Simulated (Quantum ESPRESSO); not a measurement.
# O K-edge XANES of Nd2O3 (P-3m1), part 3 of 5

Wanted: the O K-edge spectrum of Nd2O3 (P-3m1), site by site, with its photon-energy scale.

Quantum ESPRESSO 7.5; X-ray absorption near-edge structure, plane-wave PAW LDA, one-electron final states by a Lanczos continued fraction.

So far. Step 5 (Spectrum without a core hole, O atom 4): Main maxima below 24 eV (height): 1.3 eV (1.36), 5.3 eV (2.25), 8.8 eV (0.92), 11.0 eV (1.21), 13.3 eV (0.96) and 22.9 eV (1.02). 

### Step 10. Spectrum with FCH, O atom 3

The Lanczos recursion gives the spectrum without computing empty bands; each polarisation needs a run of its own on the full k mesh. xe0 is set between filled and empty states, and states below it are cut. The file of filecore holds the core orbital, taken from the hole-free data set.

xspectra.in reads:

```
&input_xspectra
   calculation='xanes_dipole', edge='K'
   prefix='x', outdir='tmp', xiabs=2, xe0=11.3881
   xonly_plot=.false., x_save_file='xanes.sav'
   xniter=3000, xcheck_conv=20, xerror=0.005
   xcoordcrys=.false., xepsilon(1)=1, xepsilon(2)=0, xepsilon(3)=0
/
&plot
   xnepoint=413, xemin=-10, xemax=45, terminator=.true., cut_occ_states=.true.
   xgamma=0.4
/
&pseudos
   filecore='../O.wfc'
/
&cut_occ
   cut_desmooth=0.1, cut_stepl=0.05, cut_stepu=0.05, cut_ierror=1e-5
/
4 4 4 0 0 0
```

xspectra_1.in, as its differences from xspectra.in of step 10:

```diff
@@ -5,3 +5,3 @@
    xniter=3000, xcheck_conv=20, xerror=0.005
-   xcoordcrys=.false., xepsilon(1)=1, xepsilon(2)=0, xepsilon(3)=0
+   xcoordcrys=.false., xepsilon(1)=0, xepsilon(2)=0, xepsilon(3)=1
 /
```

Started as:

```
$ OMP_NUM_THREADS=1 mpirun --oversubscribe --bind-to none -np 4 xspectra.x -nk 4 -in xspectra.in > xspectra.out
```

What it wrote:

```text
     [... banner and references ...]
Reading input_file

     calculation: xanes_dipole

     xepsilon  [cartesian coordinates]:   1.000000   0.000000   0.000000

     xonly_plot: FALSE
        => complete calculation: Lanczos + spectrum plot

     filecore (core-wavefunction file): ../O.wfc

     main plot parameters:
        cut_occ_states: TRUE
        gamma_mode:  constant
        -> using xgamma [eV]:  0.40
        xemin [eV]: -10.00
        xemax [eV]:  45.00
        xnepoint:  413
        xe0 [eV]:  11.388100 (energy zero read in input file)

     WARNING: variable ef_r is obsolete

                      Reading SCF save directory: x.save

     tmp/x.save/

     Exchange-correlation= PZ
                           (   1   1   0   0   0   0   0)

     G-vector sticks info

                           Getting the Fermi energy

     From SCF save directory:
        ehomo [eV]:    9.4454 (highest occupied level)
        elumo [eV]:   13.3307 (lowest occupied level)
        ef    [eV]:    9.4454

     -> ef (in eV) will be written in x_save_file

                           Energy zero of the spectrum

     -> ef will NOT be used as energy zero of the spectrum
       (because xe0 read in input file)

     G-vector sticks info

     bravais-lattice index     =            0
     lattice parameter (alat)  =      12.5922  a.u.
     unit-cell volume          =    1562.2696 (a.u.)^3
     number of atoms/cell      =           15
     number of atomic types    =            3
     number of electrons       =       120.00
     number of Kohn-Sham states=           64
     kinetic-energy cutoff     =      50.0000  Ry
     charge density cutoff     =     360.0000  Ry
     Exchange-correlation= PZ
                           (   1   1   0   0   0   0   0)

     celldm(1)=  12.592153  celldm(2)=   0.000000  celldm(3)=   0.000000
     celldm(4)=   0.000000  celldm(5)=   0.000000  celldm(6)=   0.000000

     crystal axes: (cart. coord. in units of alat)
               a(1) = (   0.866025   0.500000   0.000000 )
               a(2) = (   0.000000  -1.000000   0.000000 )
               a(3) = (   0.288675   0.500000  -0.903494 )

     reciprocal axes: (cart. coord. in units 2 pi/alat)
               b(1) = (  1.154701  0.000000  0.368938 )
               b(2) = (  0.577350 -1.000000 -0.368938 )
               b(3) = (  0.000000  0.000000 -1.106814 )

     PseudoPot. #1 for Nd:     Pseudo is Projector augmented-wave + core cor, Zval = 11.0

     ../pp/O.lda-n-kjpaw-1sch.UPF
     Pseudo is Projector augmented-wave + core cor, Zval =  7.0
     Shape of augmentation charge: PSQ
     Using radial grid of 1095 points,  4 beta functions with:
                l(1) =   0
                l(2) =   0
                l(3) =   1
                l(4) =   1
     Q(r) pseudized with 0 coefficients

     ../pp/O.lda-n-kjpaw.UPF
     Pseudo is Projector augmented-wave + core cor, Zval =  6.0
     Shape of augmentation charge: PSQ
     Using radial grid of 1095 points,  4 beta functions with:
                l(1) =   0
                l(2) =   0
                l(3) =   1
                l(4) =   1
     Q(r) pseudized with 0 coefficients

     atomic species   valence    mass     pseudopotential
     Nd               11.00     1.00000     Nd( 1.00)
     O0                7.00     1.00000     O ( 1.00)
     O                 6.00     1.00000     O ( 1.00)

      6 Sym. Ops., with inversion, found

   Cartesian axes

     site n.     atom                  positions (alat units)
         1        Nd     tau(   1) = (   0.2886751  -0.1666667  -0.6795540  )
         2        Nd     tau(   2) = (   0.5773503   0.3333333  -0.6795540  )
         3        Nd     tau(   3) = (   0.8660254  -0.1666667  -0.6795540  )
         4        Nd     tau(   4) = (   0.5773503  -0.3333333  -0.2239401  )
         5        Nd     tau(   5) = (   0.8660254   0.1666667  -0.2239401  )
         6        Nd     tau(   6) = (   0.2886751   0.1666667  -0.2239401  )
         7        O0     tau(   7) = (   0.0000000   0.0000000   0.0000000  )
[...]
k(    3) = (   0.0000000   0.0000000  -0.5534070), wk =   0.0312500
        k(    4) = (   0.0000000   0.0000000  -0.8301106), wk =   0.0312500
        k(    5) = (   0.1443376  -0.2500000  -0.0922345), wk =   0.0312500
[...]
k(   62) = (   1.2990381  -0.7500000  -0.2767035), wk =   0.0312500
        k(   63) = (   1.2990381  -0.7500000  -0.5534070), wk =   0.0312500
        k(   64) = (   1.2990381  -0.7500000  -0.8301106), wk =   0.0312500

     Dense  grid:   180129 G-vectors     FFT dimensions: (  80,  80,  81)

     Smooth grid:    74673 G-vectors     FFT dimensions: (  60,  60,  64)

     The potential is recalculated from file :
     tmp/x.save/charge-density

     Starting wfcs are  114 atomic wfcs
     Checking if some PAW data can be deallocated...

               Reading core wavefunction file for the absorbing atom

     ../O.wfc successfully read

                              Attributing the PAW radii
                     for the absorbing atom [units: Bohr radius]

        PAW proj 1: r_paw(l= 0)= 1.95  (1.5*r_cut)
        PAW proj 2: r_paw(l= 0)= 1.95  (1.5*r_cut)
        PAW proj 3: r_paw(l= 1)= 2.03  (1.5*r_cut)
        PAW proj 4: r_paw(l= 1)= 2.03  (1.5*r_cut)

        NB: The calculation will not necessary use all these r_paw values.
            - For a edge in the electric-dipole approximation,
              only the r_paw(l=1) values are used.
            - For a K edge in the electric-quadrupole approximation,
              only the r_paw(l=2) values are used.

            - For a L2 or L3 edge in the electric-quadrupole approximation,

              all projectors (s, p and d) are used.

                          Starting XANES calculation
                     in the electric dipole approximation

     Method of calculation based on the Lanczos recursion algorithm
        - STEP 1: Construction of a kpoint-dependent Lanczos basis,
          in which the Hamiltonian is tridiagonal (each 'iter'
          corresponds to the calculation of one more Lanczos vector)
        - STEP 2: Calculation of the cross-section as a continued fraction
          averaged over the k-points.

     ... Begin STEP 1 ...

        Radial transition matrix element(s) used in the calculation of the
        initial vector of the Lanczos basis (|tilde{phi}_abs> normalized)
        | For PAW proj. (l=1) #1: radial matrix element =   0.161351071
        | For PAW proj. (l=1) #2: radial matrix element =   0.207521030

NB: the    16 k-point are not all listed below because npool=  4
        |-------------------------------------------------------------
        ! k-point #     1:  ( 0.0000,  0.0000,  0.0000),  0.0312,   1
        |-------------------------------------------------------------
 okvan= T
        |   Norm of the initial Lanczos vector: 0.11105868E+00
        |   Estimated error at iter     20:   1.00553786
        |   Estimated error at iter     40:   0.35931827
        |   Estimated error at iter     60:   0.23506852
        |   Estimated error at iter     80:   0.07534076
        |   Estimated error at iter    100:   0.08842700
[...]
!   => CONVERGED at iter    280 with error=  0.00277930
        |-------------------------------------------------------------
        ! k-point #     2:  ( 0.0000,  0.0000, -0.2767),  0.0312,   1
        |-------------------------------------------------------------
 okvan= T
        |   Norm of the initial Lanczos vector: 0.11105932E+00
[...]
!   => CONVERGED at iter    360 with error=  0.00455672
        |-------------------------------------------------------------
     [... 13 further k-points ...]
        ! k-point #    16:  ( 0.4330, -0.7500, -1.1068),  0.0312,   1
        |-------------------------------------------------------------
 okvan= T
        |   Norm of the initial Lanczos vector: 0.11106515E+00
[...]
|   Estimated error at iter    400:   0.01230710
        |   Estimated error at iter    420:   0.00551339
        |   Estimated error at iter    440:   0.00725068
        !   => CONVERGED at iter    460 with error=  0.00486576

     Results of STEP 1 successfully written in x_save_file
     x_save_file name:
     ->  xanes.sav
     x_save_file version:  2

     ... End STEP 1 ...

     ... Begin STEP 2 ...

     The spectrum is calculated using the following parameters:
        xe0 [eV]:   11.3881
        the occupied states are elimintate from the spectrum
        xemin [eV]: -10.00
        xemax [eV]:  45.00
        xnepoint:  413
        constant broadening parameter [eV]:    0.400
        Core level energy [eV]:  -543.1
         (from electron binding energy of neutral atoms in X-ray data booklet)

     Cross-section successfully written in xanes.dat

     ... End STEP 2 ...

                                END JOB XSpectra
```

Wall time 2.7 min (4 MPI ranks of AMD EPYC 9R14 (Zen 4), shared host); peak memory 0.25 GiB.

The O K spectrum, O atom 3, full core hole (charged cell) (energy from the lowest empty level; intensity scaled to a mean of 1 over the first 20 eV; the points at xe0, where the cut of filled states can leave a spike, are interpolated; polarised curves are means over the symmetry-equivalent atoms):

| E (eV) | isotropic | ε ⊥ c | ε ∥ c |
| --- | --- | --- | --- |
| -2.0 | 0.08 | 0.09 | 0.07 |
| -1.4 | 0.12 | 0.13 | 0.09 |
| -0.8 | 0.18 | 0.21 | 0.13 |
| -0.2 | 0.35 | 0.40 | 0.24 |
| 0.4 | 0.88 | 1.06 | 0.53 |
| 1.0 | 2.24 | 2.90 | 0.90 |
| 1.6 | 1.94 | 2.24 | 1.33 |
| 2.2 | 1.60 | 1.31 | 2.16 |
| 2.8 | 1.46 | 0.88 | 2.61 |
| 3.4 | 1.20 | 0.73 | 2.14 |
| 4.0 | 1.34 | 0.98 | 2.04 |
| 4.6 | 1.64 | 1.40 | 2.13 |
| 5.2 | 1.75 | 2.13 | 0.97 |
| 5.8 | 1.63 | 2.18 | 0.54 |
| 6.4 | 1.00 | 1.29 | 0.41 |
| 7.0 | 0.75 | 0.92 | 0.42 |
| 7.6 | 0.67 | 0.73 | 0.54 |
| 8.2 | 0.95 | 0.92 | 1.00 |
| 8.8 | 0.77 | 0.62 | 1.07 |
| 9.4 | 0.57 | 0.49 | 0.71 |
| 10.0 | 0.47 | 0.41 | 0.59 |
| 10.6 | 0.50 | 0.45 | 0.61 |
| 11.2 | 0.57 | 0.50 | 0.70 |
| 11.8 | 0.65 | 0.61 | 0.72 |
| 12.4 | 0.68 | 0.61 | 0.80 |
| 13.0 | 0.67 | 0.61 | 0.79 |
| 13.6 | 0.74 | 0.68 | 0.86 |
| 14.2 | 0.81 | 0.78 | 0.87 |
| 14.8 | 0.86 | 0.82 | 0.95 |
| 15.4 | 0.68 | 0.66 | 0.71 |
| 16.0 | 0.61 | 0.59 | 0.66 |
| 16.6 | 0.71 | 0.69 | 0.75 |
| 17.2 | 0.85 | 0.98 | 0.58 |
| 17.8 | 1.10 | 1.35 | 0.60 |
| 18.4 | 0.97 | 1.12 | 0.67 |
| 19.0 | 0.89 | 0.87 | 0.93 |
| 19.6 | 1.01 | 0.93 | 1.17 |
| 20.2 | 0.97 | 0.96 | 0.98 |
| 20.8 | 0.93 | 0.98 | 0.84 |
| 21.4 | 0.92 | 0.91 | 0.93 |
| 22.0 | 0.88 | 0.84 | 0.96 |
| 22.6 | 0.74 | 0.74 | 0.76 |
| 23.2 | 0.64 | 0.68 | 0.57 |
| 23.8 | 0.56 | 0.65 | 0.39 |
| 24.4 | 0.50 | 0.57 | 0.35 |
| 25.0 | 0.48 | 0.54 | 0.37 |
| 25.6 | 0.41 | 0.45 | 0.32 |
| 26.2 | 0.40 | 0.44 | 0.33 |
| 26.8 | 0.40 | 0.43 | 0.34 |
| 27.4 | 0.41 | 0.44 | 0.35 |
| 28.0 | 0.47 | 0.50 | 0.40 |
| 28.6 | 0.54 | 0.48 | 0.67 |
| 29.2 | 0.59 | 0.42 | 0.93 |
| 29.8 | 0.64 | 0.48 | 0.98 |
| 30.4 | 0.72 | 0.56 | 1.04 |
| 31.0 | 0.73 | 0.59 | 1.00 |
| 31.6 | 0.79 | 0.58 | 1.22 |

Main maxima below 24 eV (height): 1.1 eV (2.42), 2.5 eV (1.69), 5.5 eV (1.89), 8.2 eV (0.95), 18.0 eV (1.11) and 19.7 eV (1.01). 

The hole costs E(hole) − E(ground) = 521.44 eV, and the lowest empty level of the hole cell lies at 13.33 eV, which puts the zero at 534.77 eV. One term is added: -8.83 eV, since the hole is spin-paired here and a spin-polarised one costs that much less in the free atom (computed apart). The photon energy is then 525.94 eV. The functional and the charged cell's background leave an error in such absolute values: in the free atom LDA prices this hole 4.1 eV below PBE (computed apart), and PBE is itself good to a few eV.

### Step 11. Another broadening

The final state's lifetime shortens with energy, so measured features broaden above the edge; the saved Lanczos coefficients are redrawn with a width that grows.

xspectra_plot.in reads:

```
&input_xspectra
   calculation='xanes_dipole', edge='K'
   prefix='x', outdir='tmp', xiabs=2, xe0=11.3881
   xonly_plot=.true., x_save_file='xanes.sav'
   xniter=3000, xcheck_conv=20, xerror=0.005
   xcoordcrys=.false., xepsilon(1)=1, xepsilon(2)=0, xepsilon(3)=0
/
&plot
   xnepoint=413, xemin=-10, xemax=45, terminator=.true., cut_occ_states=.true.
   gamma_mode='variable', gamma_energy(1)=4, gamma_energy(2)=25, gamma_value(1)=0.3, gamma_value(2)=2.5
/
&pseudos
   filecore='../O.wfc'
/
&cut_occ
   cut_desmooth=0.1, cut_stepl=0.05, cut_stepu=0.05, cut_ierror=1e-5
/
4 4 4 0 0 0
```

Started as:

```
$ OMP_NUM_THREADS=1 xspectra.x -in xspectra_plot.in > xspectra_plot.out
```

What it wrote:

```text
     [... banner and references ...]
Reading input_file
     -------------------------------------------------------------------------

     calculation: xanes_dipole

     xonly_plot: TRUE
        => only the spectrum plot

     main plot parameters:
        cut_occ_states: TRUE
        gamma_mode:  variable
        -> first, constant up to point ( 4.00, 0.30) [eV]
        -> then, linear up to point (25.00, 2.50) [eV]
        -> finally, constant up to xemax
        xemin [eV]: -10.00
        xemax [eV]:  45.00
        xnepoint:  413
[...]
xemin [eV]: -10.00
        xemax [eV]:  45.00
        xnepoint:  413
        energy-dependent broadening parameter:
         -> first, constant up to point ( 4.00, 0.30) [eV]
         -> then, linear up to point (25.00, 2.50) [eV]
         -> finally, constant up to xemax
        Core level energy [eV]:  -543.1
         (from electron binding energy of neutral atoms in X-ray data booklet)

     Cross-section successfully written in xanes.dat

     -------------------------------------------------------------------------
                                END JOB XSpectra
     -------------------------------------------------------------------------
[key lines of the parts left out:]
Fermi level [eV]:   9.4454
```

Wall time 2.7 s (1 MPI rank); peak memory 0.05 GiB.

With a Lorentzian half width 0.3 eV up to 4 eV, rising linearly to 2.5 eV at 25 eV (counted from xe0, 1.9 eV below the zero used here), the maxima are 1.1 eV (2.84), 2.5 eV (1.77), 5.3 eV (1.64) and 18.6 eV (0.84).

### Step 12. Another broadening

The saved Lanczos coefficients are redrawn with another constant width, to see how the features depend on it.

xspectra_plot.in: that of step 11 with these lines changed.

```diff
@@ -9,3 +9,3 @@
    xnepoint=413, xemin=-10, xemax=45, terminator=.true., cut_occ_states=.true.
-   gamma_mode='variable', gamma_energy(1)=4, gamma_energy(2)=25, gamma_value(1)=0.3, gamma_value(2)=2.5
+   xgamma=0.25
 /
```

What it wrote:

```text
     [... banner and references ...]
Reading input_file
     -------------------------------------------------------------------------

     calculation: xanes_dipole

     xonly_plot: TRUE
        => only the spectrum plot

     main plot parameters:
        cut_occ_states: TRUE
        gamma_mode:  constant
        -> using xgamma [eV]:  0.25
        xemin [eV]: -10.00
        xemax [eV]:  45.00
        xnepoint:  413
        xe0 [eV]:  11.388100 (energy zero read in input file)

     WARNING: variable ef_r is obsolete

[...]
Using the following parameters:
        xe0 [eV]:   11.3881
        the occupied states are elimintate from the spectrum
        xemin [eV]: -10.00
        xemax [eV]:  45.00
        xnepoint:  413
        constant broadening parameter [eV]:    0.250
        Core level energy [eV]:  -543.1
         (from electron binding energy of neutral atoms in X-ray data booklet)

     Cross-section successfully written in xanes.dat

     -------------------------------------------------------------------------
                                END JOB XSpectra
     -------------------------------------------------------------------------
[key lines of the parts left out:]
Fermi level [eV]:   9.4454
```

Elapsed: 2.7 s, on 1 MPI rank; peak memory 0.05 GiB.

With a Lorentzian half width 0.25 eV, the maxima are 1.1 eV (3.04), 2.5 eV (1.89), 4.6 eV (1.75), 5.5 eV (2.21), 17.8 eV (1.21) and 19.6 eV (1.05).

### Step 13. Spectrum with FCH, other settings, O atom 3

This attempt departs from the first core-hole run: terminator from yes to no and limit of Lanczos steps from 3000 to 60.

xspectra.in reads:

```
&input_xspectra
   calculation='xanes_dipole', edge='K'
   prefix='x', outdir='tmp', xiabs=2, xe0=11.3881
   xonly_plot=.false., x_save_file='xanes.sav'
   xniter=60, xcheck_conv=20, xerror=0.005
   xcoordcrys=.false., xepsilon(1)=1, xepsilon(2)=0, xepsilon(3)=0
/
&plot
   xnepoint=413, xemin=-10, xemax=45, terminator=.false., cut_occ_states=.true.
   xgamma=0.4
/
&pseudos
   filecore='../O.wfc'
/
&cut_occ
   cut_desmooth=0.1, cut_stepl=0.05, cut_stepu=0.05, cut_ierror=1e-5
/
4 4 4 0 0 0
```

Started as:

```
$ OMP_NUM_THREADS=1 mpirun --oversubscribe --bind-to none -np 4 xspectra.x -nk 4 -in xspectra.in > xspectra.out
```

What it wrote:

```text
     [... banner and references ...]
Reading input_file

     calculation: xanes_dipole

     xepsilon  [cartesian coordinates]:   1.000000   0.000000   0.000000

     xonly_plot: FALSE
        => complete calculation: Lanczos + spectrum plot

     filecore (core-wavefunction file): ../O.wfc

     main plot parameters:
        cut_occ_states: TRUE
        gamma_mode:  constant
        -> using xgamma [eV]:  0.40
        xemin [eV]: -10.00
        xemax [eV]:  45.00
        xnepoint:  413
        xe0 [eV]:  11.388100 (energy zero read in input file)

[...]
Results of STEP 1 successfully written in x_save_file
     x_save_file name:
     ->  xanes.sav
     x_save_file version:  2

     ... End STEP 1 ...

     ... Begin STEP 2 ...

     The spectrum is calculated using the following parameters:
        xe0 [eV]:   11.3881
        the occupied states are elimintate from the spectrum
        xemin [eV]: -10.00
        xemax [eV]:  45.00
        xnepoint:  413
        constant broadening parameter [eV]:    0.400
        Core level energy [eV]:  -543.1
         (from electron binding energy of neutral atoms in X-ray data booklet)

     Cross-section successfully written in xanes.dat

     ... End STEP 2 ...

                                END JOB XSpectra
```

Wall time 34 s (4 MPI ranks); peak memory 0.25 GiB.

The run stopped without converging, so none of its numbers is a property of the system.

The fault put into the input: a short continued fraction without a terminator.

The first core-hole run, which has the sound setting, is the one that is kept.

[end of part 3 of 5]

[Banner, clock and machine lines of the logs are left out without a mark of their own.]

[Logs are printed without paths, hosts, clocks, repeated set-up lines and the standing remarks that a program may print on its own settings, such as how far it seeks lower states.]

[Hosts, paths, dates, database ids (printed as entryN), source tags and the programs' standing remarks are cut or masked in the printed files.]

[Lists of maxima count a maximum above −3 eV only where it reaches 4 % of the highest in the window and stands out from its surroundings by 2 % of it (1.5 % where it reaches 55 %); shoulders and weaker maxima are passed over, and of the rest the first, up to two pre-edge ones and the few strongest are named.]
